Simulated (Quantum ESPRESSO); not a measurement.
**CsCl (Pm-3m): from Born charge to LO-TO splitting**

How high does the longitudinal optical mode of CsCl (Pm-3m) lie, given the transverse one, the Born charge and ε∞?

Main program and level: Quantum ESPRESSO 7.5; DFT LDA, scalar-relativistic, plane waves, PseudoDojo norm-conserving pseudopotentials.

**1. The relaxed structure**

Symmetry: Pm-3m, No. 221, cubic system. The conventional cell has a = 3.968 Å, b = 3.968 Å, c = 3.968 Å, α = 90.00°, β = 90.00°, γ = 90.00°. Cs has 8 Cl at 3.44 Å nearest. Cl has 8 Cs at 3.44 Å nearest. Farther neighbours and most contacts between anions are not listed.

Structure file:

```
Cs Cl
1.0
     3.96780    0.00000    0.00000
     0.00000    3.96780    0.00000
     0.00000    0.00000    3.96780
Cs Cl
1 1
Direct
  0.00000 0.00000 0.00000
  0.50000 0.50000 0.50000
```

This is the cell after its relaxation at this level of theory, not the database cell from which that began.

**2. What the response run gave**

A linear-response run on the relaxed cell, with the response to an electric field; only its zone-centre results are used. Cutoff 56 Ry, k mesh 6×6×6.

The program printed:

```text
[banners, grids, parts of the stress and lines that vanish by symmetry left out]
Program PHONON v.7.5
     Reading xml data from directory:

[...]
Exchange-correlation= PW
                           (   1   4   0   0   0   0   0)
[...]
kinetic-energy cut-off    =      56.0000  Ry
     charge density cut-off    =     224.0000  Ry
     convergence threshold     =      1.0E-18
[...]
Exchange-correlation= PW
                           (   1   4   0   0   0   0   0)
[...]
q = (   0.0000000   0.0000000   0.0000000 )
     49 Sym.Ops. (with q -> -q+G )
     G cutoff =  318.9962  (  23847 G-vectors)     FFT grid: ( 36, 36, 36)
     number of k points=    20
[...]
Mode symmetry, O_h (m-3m)  point group:
[...]
Dielectric constant
[...]
End of electric fields calculation
          Dielectric constant in cartesian axis
          (       3.165645691       0.000000000       0.000000000 )
          (       0.000000000       3.165645691       0.000000000 )
          (       0.000000000       0.000000000       3.165645691 )
          Effective charges (d Force / dE) in cartesian axis without acoustic sum rule applied (asr)
           atom    1  Cs    Mean Z*:        1.35055
      Ex  (        1.35055        0.00000        0.00000 )
      Ey  (        0.00000        1.35055        0.00000 )
      Ez  (        0.00000        0.00000        1.35055 )
           atom    2  Cl    Mean Z*:       -1.35330
      Ex  (       -1.35330        0.00000        0.00000 )
      Ey  (        0.00000       -1.35330        0.00000 )
      Ez  (        0.00000        0.00000       -1.35330 )
          Effective charges Sum: Mean:       -0.00275
[...]
Effective charges (d Force / dE) in cartesian axis with asr applied:
           atom    1  Cs    Mean Z*:        1.35193
[...]
atom    2  Cl    Mean Z*:       -1.35193
[...]
Representation #   1 modes #   1   2   3
[...]
End of self-consistent calculation
     Convergence has been achieved
     Representation #   2 modes #   4   5   6
[...]
End of self-consistent calculation
     Convergence has been achieved
[...]
Dielectric constant in cartesian axis
          (       3.165645691       0.000000000       0.000000000 )
          (       0.000000000       3.165645691       0.000000000 )
          (       0.000000000       0.000000000       3.165645691 )
          Effective charges (d Force / dE) in cartesian axis without acoustic sum rule applied (asr)
           atom    1  Cs    Mean Z*:        1.35055
      Ex  (        1.35055        0.00000        0.00000 )
      Ey  (        0.00000        1.35055        0.00000 )
      Ez  (        0.00000        0.00000        1.35055 )
           atom    2  Cl    Mean Z*:       -1.35330
      Ex  (       -1.35330        0.00000        0.00000 )
      Ey  (        0.00000       -1.35330        0.00000 )
      Ez  (        0.00000        0.00000       -1.35330 )
          Effective charges Sum: Mean:       -0.00275
[...]
Effective charges (d Force / dE) in cartesian axis with asr applied:
           atom    1  Cs    Mean Z*:        1.35193
[...]
atom    2  Cl    Mean Z*:       -1.35193
[...]
q = (    0.000000000   0.000000000   0.000000000 )
[...]
freq (    1) =       0.013349 [THz] =       0.445274 [cm-1]
     freq (    2) =       0.013349 [THz] =       0.445274 [cm-1]
     freq (    3) =       0.013349 [THz] =       0.445274 [cm-1]
     freq (    4) =       3.336732 [THz] =     111.301397 [cm-1]
     freq (    5) =       3.336732 [THz] =     111.301397 [cm-1]
     freq (    6) =       3.336732 [THz] =     111.301397 [cm-1]
[...]
Mode symmetry, O_h (m-3m)  point group:
     freq (   1-   3) =          0.4  [cm-1]   --> T_1u G_15  G_4- I
     freq (   4-   6) =        111.3  [cm-1]   --> T_1u G_15  G_4- I

   JOB DONE.
```

| quantity | value |
| --- | --- |
| cell volume Ω (Å³) | 62.467 |
| mass of Cs (u) | 132.905 |
| mass of Cl (u) | 35.450 |
| Born charge of Cs, raw (e) | 1.351 |
| Born charge of Cl, raw (e) | -1.353 |
| ε∞ | 3.166 |
| ω(TO) after the sum rule (cm⁻¹) | 111.3 |

**3. The calculation**

The charges must sum to zero over the cell; taking off their mean, -0.001 e, leaves Z* = 1.352 e on Cs. In the polar mode Cs moves against Cl, so the reduced mass is μ = 132.91 × 35.45 / 168.36 = 27.985 u.

A longitudinal wave builds up a field that adds to the restoring force: ω(LO)² = ω(TO)² + 4π Z*² / (μ Ω ε∞), in Hartree atomic units. With μ = 51014 electron masses and Ω = 421.55 bohr³ the second term is 3.3739e-07 Ha², or 16252 cm⁻² (1 Ha = 219474.6 cm⁻¹).

So ω(LO) = √(12388 + 16252) = 169.2 cm⁻¹, and by the Lyddane-Sachs-Teller relation ε₀ = ε∞ (ω(LO)/ω(TO))² = 7.32.

**4. Check against the program**

The analysis program adds the same non-analytic term to the full matrix, here for q along (1 0 0).

The program printed:

```text
[banner, memory and clock lines left out]
Program DYNMAT v.7.5

     Reading Dynamical Matrix from file g.dyn
     ...Force constants read
     ...epsilon and Z* read

     Polarizability (A^3 units)
     multiply by 0.580760 for Clausius-Mossotti correction
        10.765317    0.000000    0.000000
         0.000000   10.765317    0.000000
         0.000000    0.000000   10.765317

     IR activities are in (D/A)^2/amu units

# mode   [cm-1]    [THz]      IR
    1      0.00    0.0000    0.0000
    2      0.00    0.0000    0.0000
    3      0.00    0.0000    0.0000
    4    111.30    3.3368    1.5068
    5    111.30    3.3368    1.5068
    6    169.23    5.0734    1.5068
```

ε₀ comes from the program's run without a direction of q.

| quantity | by hand | program |
| --- | --- | --- |
| ω(LO) (cm⁻¹) | 169.2 | 169.2 |
| ε₀ | 7.32 | 7.32 |

**5. Results**

| Item | Value |
| --- | --- |
| TO mode | 111.3 cm⁻¹ |
| LO mode | 169.2 cm⁻¹ |
| static dielectric constant | 7.318 |

The LO mode of CsCl (Pm-3m) lies at 169 cm⁻¹, 58 cm⁻¹ above the TO mode; the formula meets the program within 0.1 cm⁻¹, as it must for a cubic crystal with one polar mode. ω(LO)² − ω(TO)² goes with Z*²/ε∞: an error of 5 % in ε∞ would move the LO mode by 2.3 cm⁻¹, and semilocal functionals tend to overestimate ε∞. These are harmonic values at zero temperature, at the volume of this functional, for the structure held cubic; stability elsewhere in the zone is no part of this calculation.

Wall times in the study that this comes from, which may hold more runs than are used here (LDA, CsCl, 2 atoms, k-mesh 6×6×6, cutoff 56 Ry), on shared hosts:

| program | run | hardware | runs | wall time |
| --- | --- | --- | --- | --- |
| Quantum ESPRESSO's pw.x | SCF | 4 MPI ranks of Intel Xeon at 2.70GHz | 1 | 4.5 s |
| Quantum ESPRESSO's ph.x | phonons by linear response | 4 MPI ranks of Intel Xeon at 2.70GHz | 1 | 47 s |
| Quantum ESPRESSO's dynmat.x | zone-centre modes, IR and Raman | 1 thread of Intel Xeon at 2.70GHz | 2 | 0.68 to 0.69 s each |

Each time is that of one step. Some steps read the files of earlier runs, which need not all be listed here.

[Host names and launcher messages were left out of these logs when they were recorded.]

[Logs are printed without paths, hosts, clocks, repeated set-up lines and the standing remarks that a program may print on its own settings, such as how far it seeks lower states.]

[Hosts, paths, dates, database ids (printed as entryN), source tags and the programs' standing remarks are cut or masked in the printed files.]
